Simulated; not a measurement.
# Charge state 0 of Ge_Li in LiF (Fm-3m), part 2 of 2

How does the lattice of LiF (Fm-3m) respond to Ge_Li at charge 0, and which states lie at the filling edge? The model is a cell of 54 host atoms with 1 Li taken out and 1 Ge put in.

Plane-wave PAW DFT, PBEsol; relaxation and single points of a defect supercell.

So far: The structure; Relaxing the atoms, PBEsol.

## Step 3: Levels and charges at this geometry

Level of this step: plane-wave PAW DFT, PBEsol; single point of a neutral defect supercell on the structure relaxed with PBEsol; PAW set soft_1.

The relaxed structure is kept and the sampling changed to a 2×2×2 shifted mesh. This run also reports how far each state near the gap is spread, and the spin density at the nuclei.

The sampling is now a 2×2×2 shifted mesh.

q0_M1.point/input.yaml reads:

```yaml
crystal:
  checkpoint: "../q0_M1.relax.run"
  host: checkpoint
basis:
  ecutwfc: 420
  xc_grid: 2
hamiltonian:
  xc: pbesol
  pseudopotentials: { kind: paw, paw: { folder: soft_1 }, xc_functional: pbe }
kpoints:
  mp_grid: { grid: [2, 2, 2], shift: [0.5, 0.5, 0.5] }
magnetization:
  spin_polarized: true
  initial_magnetization: 1
  spin_locking: { lock_magnetization: hard }
scf:
  occupations: { method: fermi_dirac, width: 0.01 }
  max_iter: 60
output:
  forces: true
  eigenvalues: true
  charged_corrections:
    epsilon: 2.09
    static_epsilon: 9.46
    defect_position: [0.666667, 0.666667, 0.333333]
  eigenstates: { localisation: true }
  populations: true
  efg: {}
checkpoint:
  read: "../q0_M1.relax.run"
  write: "../q0_M1.point.run"
  compress: false
  write_wavefunctions: false
  write_every: 100000
```

Launch:

```
$ dft run input.yaml --threads 4 --pin off --max-ram 7536MiB --backend cpu --events-out ev --progress --plain --runs-dir out
```

Numbers of over 12 decimals in the logs are rounded to 6 here.

Log:

```text
[...]
crystal.checkpoint: the structure is that of <dir>, a `relax` run, at its step 13: its result, under pbesol at a charge of 0 e; 54 atoms read, 0 with a starting moment; crystal.structure_sha256 for this input is
[...]
Crystal: 54 atoms, lattice volume = 434.138 Å³
Basis set: ecut = 420 eV, 8441 PW (Γ), exchange–correlation on 120×120×120 points (8 copies of the dense FFT grid, shifted against one another)
Bands: 195, of which v1, the nominal top of the filled ones, is band 141 counted from 1 (140 counted from 0)
Symmetry: 1 space group operations
[...]
k-points: 4 of 8 (time reversal used)
[...]
Stability of the state it starts from, as read at its close in the collinear treatment: not read negative (Ritz values of 1 − χ₀K, real part plus size of imaginary part, from 1.0 to 1.1, by its mixing steps under no symmetry); [...]
Starting moments: Σ|m| = 1 μB on 54 of 54 sites; this step starts from the density that it was given
[...]
iter 1 solved again at ethr=9.35e-7 eV; its pass at ethr=3.10e-3 eV (dr2=2.63e-3 eV) is discarded
[...]
SCF iter   7: F=-31219.848023 eV  HF=-31219.848023 eV  |F-HF|=6.55e-11  |Δ(HF+E_count)|=   5.40e-9  Δρ=5.36e-7 (↑5.36e-7 ↓4.56e-7)  dr2=2.70e-9  dr2_m=2.05e-10  M=1.000 μB ∫|m|=1.035 μB  ethr=1.19e-11  ⟨swp⟩=3.0  Hψ=3376  notcnv=0
SCF 1 converged in 7 iterations: F = -31219.848023 eV  dr2 = 2.70e-9
[...]
SCF converged after 7 iterations
[...]
Magnetization: 1.0000 μB (141.0000 up, 140.0000 down)
Absolute magnetization: 1.0413 μB (∫|ρ↑−ρ↓|, with the PAW one-centre terms)
[...]
Per-site moments (μB) at R_I (Å): [(0.00171603, 0.714430), (-2.858683328907706e-5, 0.802891), (8.723582462921036e-5, 0.823787), [... 51 left out ...]
Free energy (F): -31219.848023 eV
[...]
Internal energy: -31219.848023 eV  (E = F + TS)
E sigma→0 (E₀):  -31219.848023 eV
Fermi energy:    8.415969 (↑ 8.615180, ↓ 6.438101) eV
[...]
--- Forces (eV/Å), atoms counted from 1 ---
  atom   1  Li    -0.00080076    -0.00046048    -0.01125743
  atom   2  F     -0.00133706    -0.00112616     0.00556087
  [... 12 atoms left out ...]
  atom  15  Li    -0.00361552    -0.00511082    -0.00035075
  [... 12 atoms left out ...]
  atom  28  F     -0.01640044    -0.01541496    -0.05633786
  [... 3 atoms left out ...]
  atom  32  F     -0.00110563    -0.01638536    -0.02924989
  atom  33  Li     0.00415488    -0.00027468    -0.00193682
  atom  34  F      0.02714772    -0.00032144     0.01983314
  [... 9 atoms left out ...]
  atom  44  F     -0.02017757    -0.00074358    -0.03123659
  atom  45  Li     0.00161585    -0.00049101    -0.00076270
  atom  46  F      0.00397094     0.02712829     0.02303230
  [... 3 atoms left out ...]
  atom  50  F      0.01818647     0.01902553     0.06792554
  atom  51  Ge    -0.00456823    -0.00097085     0.00924200
  [... 3 atoms left out ...]
  max |Σ_I F_I| component: 1.29e-7 eV/Å
--- PAW observables at the nuclei: V_zz in 10²¹ V/m², potentials from the cell's mean, atoms counted from 1 ---
  [... 28 lines on atoms farther from the defect left out ...]
  atom  15  Li V_zz =    +0.053834   η = 0.2012   by run symmetry: allowed
            electrostatic potential = -167.076476 V   contact ρ = 92.990482 e/Å³   contact ρ_s (e/Å³): all electrons +0.033470, valence +0.033310
  [... 24 lines on atoms farther from the defect left out ...]
  atom  28  F  V_zz =    -3.224389   η = 0.0608   by run symmetry: allowed
[...]
atom  32  F  V_zz =    -2.283407   η = 0.9848   by run symmetry: allowed
[...]
atom  33  Li V_zz =    +0.054115   η = 0.1774   by run symmetry: allowed
[...]
atom  34  F  V_zz =    -2.292730   η = 0.9936   by run symmetry: allowed
[...]
atom  44  F  V_zz =    -2.270697   η = 0.9927   by run symmetry: allowed
[...]
atom  45  Li V_zz =    +0.055209   η = 0.2466   by run symmetry: allowed
[...]
atom  46  F  V_zz =    -2.288185   η = 0.9977   by run symmetry: allowed
[...]
atom  50  F  V_zz =    -3.210894   η = 0.0630   by run symmetry: allowed
[...]
atom  51  Ge V_zz =   -42.260289   η = 0.0090   by run symmetry: allowed
[...]
--- Band table (eV; the first three rows and the last of 8) ---
[...]
[... further k-points left out ...]
--- Löwdin populations: 54 sites ---
  site symbol       q [e]    m [muB]
     0     Li      2.2212     0.0019
     1      F      7.7207    -0.0000
  [... 12 atoms left out ...]
    14     Li      2.2278     0.0076
  [... 12 atoms left out ...]
    27      F      7.6842     0.0533
  [... 3 atoms left out ...]
    31      F      7.6182     0.0089
    32     Li      2.2279     0.0077
    33      F      7.6176     0.0089
  [... 9 atoms left out ...]
    43      F      7.6182     0.0087
    44     Li      2.2278     0.0075
    45      F      7.6178     0.0090
  [... 3 atoms left out ...]
    49      F      7.6840     0.0534
    50     Ge     13.6683     0.7778
  [... 3 atoms left out ...]
  spilling = 0.005697 (of n_electrons = 281.000000)
```

It took 46 s on 4 threads of Arm Neoverse V2, shared host; peak memory 2 GiB; 2.9 min of CPU time.

Reading the cycles: dr2 is the Hartree energy of the density residual (eV), the measure of convergence; HF is the Harris–Foulkes estimate of the energy, which meets the free energy F at convergence.

Under PBEsol at a 2×2×2 shifted mesh the largest force component on this structure is 0.07 eV/Å.

States next to the filling edge at the first k-point, on the run's own zero (eigenstates.tsv). The participation number counts the atoms that a state is spread over, of 54; bands count from 0.

| spin | band | energy (eV) | occupation | participation | largest share on | share |
| --- | --- | --- | --- | --- | --- | --- |
| down | 134 | 1.337 | 1.00 | 20.7 | F50 | 0.10 |
| down | 135 | 1.538 | 1.00 | 14.7 | F28 | 0.14 |
| down | 136 | 1.561 | 1.00 | 11.2 | F28 | 0.17 |
| down | 137 | 1.571 | 1.00 | 10.3 | F50 | 0.20 |
| down | 138 | 1.578 | 1.00 | 10.1 | F28 | 0.19 |
| down | 139 | 3.918 | 1.00 | 5.2 | Ge51 | 0.37 |
| down | 140 | 8.846 | 0.00 | 4.5 | Ge51 | 0.44 |
| down | 141 | 9.578 | 0.00 | 5.8 | Ge51 | 0.38 |
| down | 142 | 9.628 | 0.00 | 5.6 | Ge51 | 0.38 |
| down | 143 | 11.110 | 0.00 | 47.8 | F6 | 0.04 |
| down | 144 | 12.051 | 0.00 | 45.2 | F52 | 0.03 |
| up | 135 | 1.504 | 1.00 | 11.6 | F28 | 0.16 |
| up | 136 | 1.515 | 1.00 | 15.2 | F50 | 0.13 |
| up | 137 | 1.527 | 1.00 | 13.7 | F50 | 0.14 |
| up | 138 | 1.541 | 1.00 | 11.2 | F28 | 0.17 |
| up | 139 | 3.585 | 1.00 | 5.7 | Ge51 | 0.34 |
| up | 140 | 7.914 | 1.00 | 4.3 | Ge51 | 0.45 |
| up | 141 | 9.274 | 0.00 | 5.2 | Ge51 | 0.39 |
| up | 142 | 9.277 | 0.00 | 5.2 | Ge51 | 0.39 |
| up | 143 | 11.094 | 0.00 | 48.1 | F6 | 0.04 |
| up | 144 | 12.026 | 0.00 | 43.2 | F52 | 0.03 |
| up | 145 | 12.167 | 0.00 | 46.1 | F26 | 0.04 |

Under PBEsol at the first k-point of a 2×2×2 shifted mesh, the highest filled state is spin up, spread over 4 of 54 atoms, and the lowest empty one, 0.93 eV above it, is spin down, spread over 4 of 54 atoms.

Löwdin populations of the atoms near the centre, and their excess over far atoms of the same element, which can also hold differences between inequivalent host sites (the log counts sites from 0):

| atom | distance from the centre (Å) | electrons | excess |
| --- | --- | --- | --- |
| Ge51 | 0.00 | 13.668 | - |
| F32 | 2.17 | 7.618 | -0.102 |
| F44 | 2.17 | 7.618 | -0.102 |
| F34 | 2.17 | 7.618 | -0.103 |
| F46 | 2.17 | 7.618 | -0.102 |
| F50 | 2.44 | 7.684 | -0.036 |
| F28 | 2.45 | 7.684 | -0.036 |
| Li33 | 2.86 | 2.228 | 0.008 |

The largest moments in the atoms' spheres: Ge51 0.20, F50 0.06, F28 0.06, F46 0.01, F32 0.01, F34 0.01 μB.

Isotropic hyperfine couplings from the contact spin densities (Fermi contact term with core polarisation, no dipolar part), the largest:

| atom | isotope | distance from the centre (Å) | contact spin density (e/Å³) | A (MHz) |
| --- | --- | --- | --- | --- |
| F50 | 19F | 2.44 | 1.60 | 998.4 |
| F28 | 19F | 2.45 | 1.59 | 994.4 |
| F52 | 19F | 3.45 | 0.0915 | 57.1 |
| F26 | 19F | 3.44 | 0.0914 | 57.0 |
| Ge51 | 73Ge | 0.00 | -1.64 | 37.9 |
| F46 | 19F | 2.17 | 0.0477 | 29.7 |
| F32 | 19F | 2.17 | 0.0454 | 28.3 |
| F34 | 19F | 2.17 | 0.0416 | 25.9 |
| F44 | 19F | 2.17 | 0.0386 | 24.1 |
| F16 | 19F | 3.47 | 0.0301 | 18.8 |

From the caveats of place-levels on the PBEsol run of this state at a 2×2×2 shifted mesh, each cut to its opening words:

- charge 0 (1 μB): its alignment with the host at atomic sites is doubtful: the cell is too small to show whether the defect's potential has decayed: take a larger one

## Step 4: Outcome

| Quantity | Value |
| --- | --- |
| charge | 0 |
| total moment | 1.00 μB, locked in the input |
| energy gained in the first finished relaxation of this state as set up | 3.59 eV, from the randomly displaced start |
| largest displacement from the ideal sites | 0.45 Å |
| neighbours of Ge51 | F 2.17, F 2.17, F 2.17, F 2.17, F 2.44, F 2.45 Å |
| move of Ge51 off its site | 0.00 Å |
| highest filled state at the first k-point | spin up, spread over 4 of 54 atoms |
| lowest empty state at the first k-point | 0.93 eV above it, spin down, spread over 4 of 54 atoms |
| largest contact hyperfine coupling | 998 MHz (19F, F50) |

What this shows: At charge 0 the cell relaxes by 3.59 eV from its start (a figure that depends in part on that start) in its first finished relaxation; after the last one (PBEsol) atoms stand up to 0.45 Å from the ideal sites; at the first k-point the highest filled state is spread over 4 of 54 atoms and the lowest empty one lies 0.93 eV above it. place-levels (PBEsol) holds charge 0 at 1 μB, and puts (+1/0) at 6.74 eV and (0/−1) at 7.21 eV above the valence top, with a gap of 9.06 eV. The energy fell by 3.591 eV from the randomly displaced start; against the sites as typed, F28 ends farthest off, by 0.45 Å, once the mean shift is taken out. Keep in mind: the images are only 8.5 Å apart; PBEsol makes the gap too small and tends to spread out bound carriers.

[Logs are printed without paths, hosts, clocks, repeated set-up lines and the standing remarks that a program may print on its own settings, such as how far it seeks lower states.]

[Hosts, paths, dates, database ids (printed as entryN), source tags and the programs' standing remarks are cut or masked in the printed files.]

[A defect's name tells the site on which it was built; relaxed atoms can leave that site.]

[For some hosts the program warned that the k-mesh of the response run may be too coarse for force constants and the static dielectric constant; such warnings are not shown here.]
